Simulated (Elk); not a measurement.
# La2O3: convergence and level of theory in optics

Aim: to see which settings the spectrum of La2O3 depends on, and what each costs.

Program: Elk 11.2.3 (patched build). Level of theory: DFT, LDA, all-electron APW+lo, Dirac cores, scalar-relativistic bands, independent-particle optical response without local fields. Results are calculated unless marked as measured.

Report form: the programs' logs are mostly left out.

## (1) The starting structure

Symmetry: P-3m1, No. 164, trigonal system. The conventional cell has a = 3.931 Å, b = 3.931 Å, c = 6.112 Å, α = 90.00°, β = 90.00°, γ = 120.00°. La has 7 O at 2.36 to 2.72 Å nearest. O has 6 La at 2.72 Å nearest. O has 4 La at 2.36 to 2.44 Å nearest. Farther neighbours and most contacts between anions are not listed.

## (2) Ground state

First the ground state: is it a metal or has it a gap?

This step: DFT, LDA, all-electron APW+lo, Dirac cores, scalar-relativistic bands, ground state (Elk 11.2.3 (patched build)).

Contents of elk.in:

```
tasks
  0
  120

xctype
  3

nempty
  8

lorbcnd
  .true.

rgkmax
  7.0

swidth
  0.0018375

maxscl
  100

epsengy
  1e-05

sppath
  './'

avec
  7.428093646177 0.000000000000 0.000000000000
  -3.714046823089 6.432917799279 0.000000000000
  0.000000000000 0.000000000000 11.549918239242

atoms
  2
  'La.in'
  2
  0.333333333333 0.666666666667 0.246235680000   0.000 0.000 0.000
  0.666666666667 0.333333333333 0.753764320000   0.000 0.000 0.000
  'O.in'
  3
  0.000000000000 0.000000000000 0.000000000000   0.000 0.000 0.000
  0.333333333333 0.666666666667 0.645890650000   0.000 0.000 0.000
  0.666666666667 0.333333333333 0.354109350000   0.000 0.000 0.000

ngridk
  9 9 4
```

Run with:

```
$ OMP_NUM_THREADS=4 elk
```

The job ended after 28 s (4 threads of Arm Neoverse V2, shared host; peak memory 0.2 GiB; 1.7 min of CPU time).

Numbers from this step:

| Quantity | Value |
| --- | --- |
| total energy | -17207 Ha |
| Fermi energy | 7.670 eV |
| DOS at the Fermi level | 2.00e-9 states/eV/cell |
| gap on the k-mesh | 3.793 eV |
| direct gap on the mesh | 3.877 eV |

There is a gap, 3.79 eV on this mesh (points off the mesh can give less), so no carriers' term is needed.

## (3) Independent particles

With the density converged, the vertical transitions are summed over the zone.

This step: DFT, LDA, all-electron APW+lo, Dirac cores, scalar-relativistic bands, independent-particle optical response without local fields (Elk 11.2.3 (patched build)).

elk.in, as its differences from that of step 2:

```diff
@@ -1,4 +1,7 @@
 tasks
-  0
-  120
+  121
+
+optcomp
+  1 1
+  3 3
 
@@ -17,9 +20,7 @@
 swidth
-  0.0018375
+  0.0055124
 
-maxscl
-  100
-
-epsengy
-  1e-05
+wplot
+  400 100 0
+  0.0 0.58799
```

Run with:

```
$ OMP_NUM_THREADS=4 elk
```

It took 1.9 s on 4 threads; peak memory 0.04 GiB; 7.5 s of CPU time.

Numbers from this step:

| Property | Result |
| --- | --- |
| electronic dielectric constant ε∞, mean over x, y and z (by symmetry where fewer were run) | 4.833 |
| centre of weight of the strongest loss peak in the window | 13.07 eV |

Sum at mesh points, not converged in k; values under the direct gap are tails of Lorentzian lines. The Im ε by photon energy; read off at these points:

```
photon energy (eV)   E ∥ x   E ∥ z
              0.00       0       0
              0.50  0.0103  0.0103
              1.00  0.0215  0.0215
              1.50  0.0347  0.0347
              2.00  0.0514  0.0515
              2.50  0.0749  0.0752
              3.00   0.113   0.113
              3.50   0.188   0.191
              4.00   0.469   0.502
              4.50    1.90    1.88
              5.00    3.37    2.66
              5.50    3.84    4.34
              6.00    4.70    5.74
              6.50    6.70    7.45
              6.72    7.40    7.39
              7.00    6.88    6.13
              7.50    6.16    5.94
              8.00    4.90    4.48
              8.50    4.55    3.98
              9.00    5.28    5.13
              9.36    5.94    6.26
              9.50    6.57    5.75
              9.92    7.24    5.71
             10.00    7.02    5.59
             10.50    4.00    2.72
             11.00    2.60    1.56
             11.50    1.99    1.21
             12.00    1.45   0.812
             12.50    1.04   0.710
             13.00   0.694   0.492
             13.50   0.703   0.512
             14.00   0.883   0.645
             14.50   0.922   0.947
             15.00   0.959   0.919
             15.50    1.26    1.40
```

The most distinct maxima of the Im ε (E ∥ x) lie at 6.72 and 9.92 eV, the highest at 6.72 eV. 

## (4) RPA with local fields

The induced potential is part of this response.

This step: DFT, LDA, all-electron APW+lo, Dirac cores, scalar-relativistic bands, RPA, optical limit (Elk 11.2.3 (patched build)).

elk.in, as its differences from that of step 3:

```diff
@@ -1,3 +1,9 @@
 tasks
-  121
+  320
+
+fxctype
+  1
+
+gmaxrf
+  1.9
```

Run with:

```
$ OMP_NUM_THREADS=4 elk
```

Elapsed: 3.9 min, on 4 threads; peak memory 0.14 GiB.

This step gave:

```
electronic dielectric constant ε∞, mean over x, y and z (by symmetry where fewer were run) : 4.564
```

The runs together, line E ∥ x. The Im ε, E ∥ x by photon energy; read off at these points:

```
photon energy (eV)  base run  RPA with local fields
              0.00         0                      -
              0.50    0.0103                0.00956
              1.00    0.0215                 0.0199
              1.50    0.0347                 0.0320
              2.00    0.0514                 0.0473
              2.50    0.0749                 0.0686
              3.00     0.113                  0.102
              3.50     0.188                  0.169
              4.00     0.469                  0.409
              4.50      1.90                   1.64
              5.00      3.37                   2.88
              5.50      3.84                   3.50
              6.00      4.70                   4.26
              6.50      6.70                   6.20
              6.72      7.40                   7.05
              6.76      7.37                   7.06
              7.00      6.88                   6.74
              7.50      6.16                   6.20
              8.00      4.90                   5.04
              8.50      4.55                   4.67
              9.00      5.28                   5.13
              9.50      6.57                   6.27
              9.92      7.24                   7.12
             10.00      7.02                   7.01
             10.50      4.00                   4.06
             11.00      2.60                   2.66
             11.50      1.99                   1.90
             12.00      1.45                   1.43
             12.50      1.04                   1.04
             13.00     0.694                  0.701
             13.50     0.703                  0.692
             14.00     0.883                  0.866
             14.50     0.922                  0.913
             15.00     0.959                  0.878
             15.50      1.26                  0.909
```

ε∞ goes from 4.83 to 4.56, at 8.9 times the base run's time with the bands' step included (this step alone took 3.9 min, against 1.9 s).

## (5) Ground state with PBE

The potential changes, so the ground state is converged anew from the last density.

This step: DFT, PBE, all-electron APW+lo, Dirac cores, scalar-relativistic bands, ground state (Elk 11.2.3 (patched build)).

elk.in, as its differences from that of step 4:

```diff
@@ -1,16 +1,7 @@
 tasks
-  320
-
-fxctype
   1
-
-gmaxrf
-  1.9
-
-optcomp
-  1 1
-  3 3
+  120
 
 xctype
-  3
+  20
 
@@ -26,7 +17,9 @@
 swidth
-  0.0055124
+  0.0018375
 
-wplot
-  400 100 0
-  0.0 0.58799
+maxscl
+  100
+
+epsengy
+  1e-05
```

Run with:

```
$ OMP_NUM_THREADS=4 elk
```

Wall time 33 s (4 threads); peak memory 0.2 GiB.

Numbers from this step:

```
total energy           : -17221 Ha
Fermi energy           : 8.034 eV
gap on the k-mesh      : 3.946 eV
direct gap on the mesh : 4.053 eV
```

With PBE the gap on the mesh is 3.95 eV, against 3.79 eV in the first ground state.

## (6) Functional PBE

The cell stays as it is, so only the potential changes with the functional.

This step: DFT, PBE, all-electron APW+lo, Dirac cores, scalar-relativistic bands, independent-particle optical response without local fields (Elk 11.2.3 (patched build)).

elk.in, as its differences from that of step 5:

```diff
@@ -1,4 +1,7 @@
 tasks
-  1
-  120
+  121
+
+optcomp
+  1 1
+  3 3
 
@@ -17,9 +20,7 @@
 swidth
-  0.0018375
+  0.0055124
 
-maxscl
-  100
-
-epsengy
-  1e-05
+wplot
+  400 100 0
+  0.0 0.58799
```

Run with:

```
$ OMP_NUM_THREADS=4 elk
```

Run time: 2 s. Hardware: 4 threads; peak memory 0.04 GiB; 8 s of CPU time.

Read-outs, printed or worked out from the files:

| Property | Result |
| --- | --- |
| electronic dielectric constant ε∞, mean over x, y and z (by symmetry where fewer were run) | 4.680 |
| centre of weight of the strongest loss peak in the window | 13.12 eV |

The runs together, line E ∥ x. Table of Im ε, E ∥ x by photon energy; read off at these points:

```
photon energy (eV)  base run  functional PBE
              0.00         0               0
              0.50    0.0103         0.00944
              1.00    0.0215          0.0196
              1.50    0.0347          0.0314
              2.00    0.0514          0.0462
              2.50    0.0749          0.0665
              3.00     0.113          0.0979
              3.50     0.188           0.156
              4.00     0.469           0.323
              4.50      1.90            1.52
              5.00      3.37            2.55
              5.50      3.84            3.57
              6.00      4.70            4.36
              6.50      6.70            6.07
              6.72      7.40            7.12
              6.80      7.30            7.27
              7.00      6.88            6.97
              7.50      6.16            6.38
              8.00      4.90            4.93
              8.50      4.55            4.69
              9.00      5.28            5.37
              9.50      6.57            6.44
              9.92      7.24            7.28
             10.00      7.02            7.15
             10.50      4.00            3.97
             11.00      2.60            2.60
             11.50      1.99            2.00
             12.00      1.45            1.39
             12.50      1.04           0.983
             13.00     0.694           0.673
             13.50     0.703           0.586
             14.00     0.883           0.732
             14.50     0.922           0.811
             15.00     0.959           0.934
             15.50      1.26            1.06
```

ε∞ goes from 4.83 to 4.68 and the centre of weight of the strongest loss peak stays at 13.1 eV, at about the same cost with the bands' step included (this step alone took 2 s, against 1.9 s).

## (7) Ground state with TB-mBJ

This step: DFT, mBJ, all-electron APW+lo, Dirac cores, scalar-relativistic bands, ground state (Elk 11.2.3 (patched build)).

elk.in, as its differences from that of step 6:

```diff
@@ -1,10 +1,10 @@
 tasks
-  121
-
-optcomp
-  1 1
-  3 3
+  1
+  120
 
 xctype
-  20
+  100 208 12
+
+metagga
+  .true.
 
@@ -20,7 +20,9 @@
 swidth
-  0.0055124
+  0.0018375
 
-wplot
-  400 100 0
-  0.0 0.58799
+maxscl
+  100
+
+epsengy
+  1e-05
```

Run with:

```
$ OMP_NUM_THREADS=4 elk
```

Wall time 2.3 min (4 threads); peak memory 0.41 GiB; 7.8 min of CPU time.

Numbers from this step:

```
Fermi energy           : 8.814 eV
gap on the k-mesh      : 4.823 eV
direct gap on the mesh : 5.116 eV
```

With TB-mBJ the gap on the mesh is 4.82 eV, against 3.79 eV in the first ground state.

## (8) Functional TB-mBJ

TB-mBJ opens gaps towards measured values at semilocal cost, and tends to narrow the bands.

This step: DFT, mBJ, all-electron APW+lo, Dirac cores, scalar-relativistic bands, independent-particle optical response without local fields (Elk 11.2.3 (patched build)).

elk.in, as its differences from that of step 7:

```diff
@@ -1,4 +1,7 @@
 tasks
-  1
-  120
+  121
+
+optcomp
+  1 1
+  3 3
 
@@ -20,9 +23,7 @@
 swidth
-  0.0018375
+  0.0055124
 
-maxscl
-  100
-
-epsengy
-  1e-05
+wplot
+  400 100 0
+  0.0 0.58799
```

Run with:

```
$ OMP_NUM_THREADS=4 elk
```

It took 2.2 s on 4 threads; peak memory 0.08 GiB.

Numbers from this step:

| Property | Result |
| --- | --- |
| electronic dielectric constant ε∞, mean over x, y and z (by symmetry where fewer were run) | 3.991 |
| centre of weight of the strongest loss peak in the window | 13.37 eV |

TB-mBJ gaps from this build of Elk lie 0.1 to 0.25 eV off published all-electron values in test cases.

The runs together, line E ∥ x. Im ε, E ∥ x against photon energy; read off at these points:

```
photon energy (eV)  base run  functional TB-mBJ
              0.00         0                  0
              0.50    0.0103            0.00597
              1.00    0.0215             0.0123
              1.50    0.0347             0.0193
              2.00    0.0514             0.0277
              2.50    0.0749             0.0382
              3.00     0.113             0.0524
              3.50     0.188             0.0732
              4.00     0.469              0.108
              4.50      1.90              0.182
              5.00      3.37              0.494
              5.50      3.84               1.98
              6.00      4.70               2.63
              6.50      6.70               3.72
              6.72      7.40               4.36
              7.00      6.88               4.44
              7.50      6.16               4.76
              8.00      4.90               5.50
              8.50      4.55               4.86
              9.00      5.28               5.42
              9.50      6.57               5.72
              9.92      7.24               6.90
             10.00      7.02               6.91
             10.20      5.57               7.08
             10.50      4.00               5.41
             11.00      2.60               2.89
             11.50      1.99               2.23
             12.00      1.45               1.40
             12.50      1.04               1.04
             13.00     0.694              0.688
             13.50     0.703              0.476
             14.00     0.883              0.442
             14.50     0.922              0.381
             15.00     0.959              0.468
             15.50      1.26              0.721
```

ε∞ goes from 4.83 to 3.99 and the centre of weight of the strongest loss peak goes from 13.1 to 13.4 eV, at 4.6 times the base run's time with the bands' step included (this step alone took 2.2 s, against 1.9 s).

## (9) RPA with local fields, TB-mBJ

This step: DFT, mBJ, all-electron APW+lo, Dirac cores, scalar-relativistic bands, RPA, optical limit (Elk 11.2.3 (patched build)).

elk.in, as its differences from that of step 8:

```diff
@@ -1,3 +1,9 @@
 tasks
-  121
+  320
+
+fxctype
+  1
+
+gmaxrf
+  1.9
```

Run with:

```
$ OMP_NUM_THREADS=4 elk
```

Wall time 7.4 min (4 threads); peak memory 0.29 GiB.

Numbers from this step:

```
electronic dielectric constant ε∞, mean over x, y and z (by symmetry where fewer were run) : 3.752
```

TB-mBJ gaps from this build of Elk lie 0.1 to 0.25 eV off published all-electron values in test cases.

The runs together, line E ∥ x. The Im ε, E ∥ x by photon energy; read off at these points:

```
photon energy (eV)  functional TB-mBJ  RPA with local fields, TB-mBJ
              0.00                  0                              -
              0.50            0.00597                        0.00553
              1.00             0.0123                         0.0114
              1.50             0.0193                         0.0179
              2.00             0.0277                         0.0256
              2.50             0.0382                         0.0352
              3.00             0.0524                         0.0481
              3.50             0.0732                         0.0667
              4.00              0.108                         0.0974
              4.50              0.182                          0.160
              5.00              0.494                          0.410
              5.50               1.98                           1.59
              6.00               2.63                           2.37
              6.50               3.72                           3.39
              7.00               4.44                           4.15
              7.50               4.76                           4.63
              7.84               5.59                           5.57
              8.00               5.50                           5.58
              8.50               4.86                           5.01
              9.00               5.42                           5.22
              9.50               5.72                           5.36
             10.00               6.91                           6.66
             10.20               7.08                           7.07
             10.50               5.41                           5.44
             11.00               2.89                           2.87
             11.50               2.23                           2.18
             12.00               1.40                           1.44
             12.50               1.04                           1.08
             13.00              0.688                          0.694
             13.50              0.476                          0.479
             14.00              0.442                          0.425
             14.50              0.381                          0.367
             15.00              0.468                          0.435
             15.50              0.721                          0.660
```

Against “functional TB-mBJ”: ε∞ goes from 3.99 to 3.75, at 4.2 times that run's time with the bands' step included (this step alone took 7.4 min, against 2.2 s).

[end of part 1 of 2]

[Machine, clock and banner lines and Python warnings are left out of the logs.]

[Logs are printed without paths, hosts, clocks, repeated set-up lines and the standing remarks that a program may print on its own settings, such as how far it seeks lower states.]

[Hosts, paths, dates, database ids (printed as entryN), source tags and the programs' standing remarks are cut or masked in the printed files.]
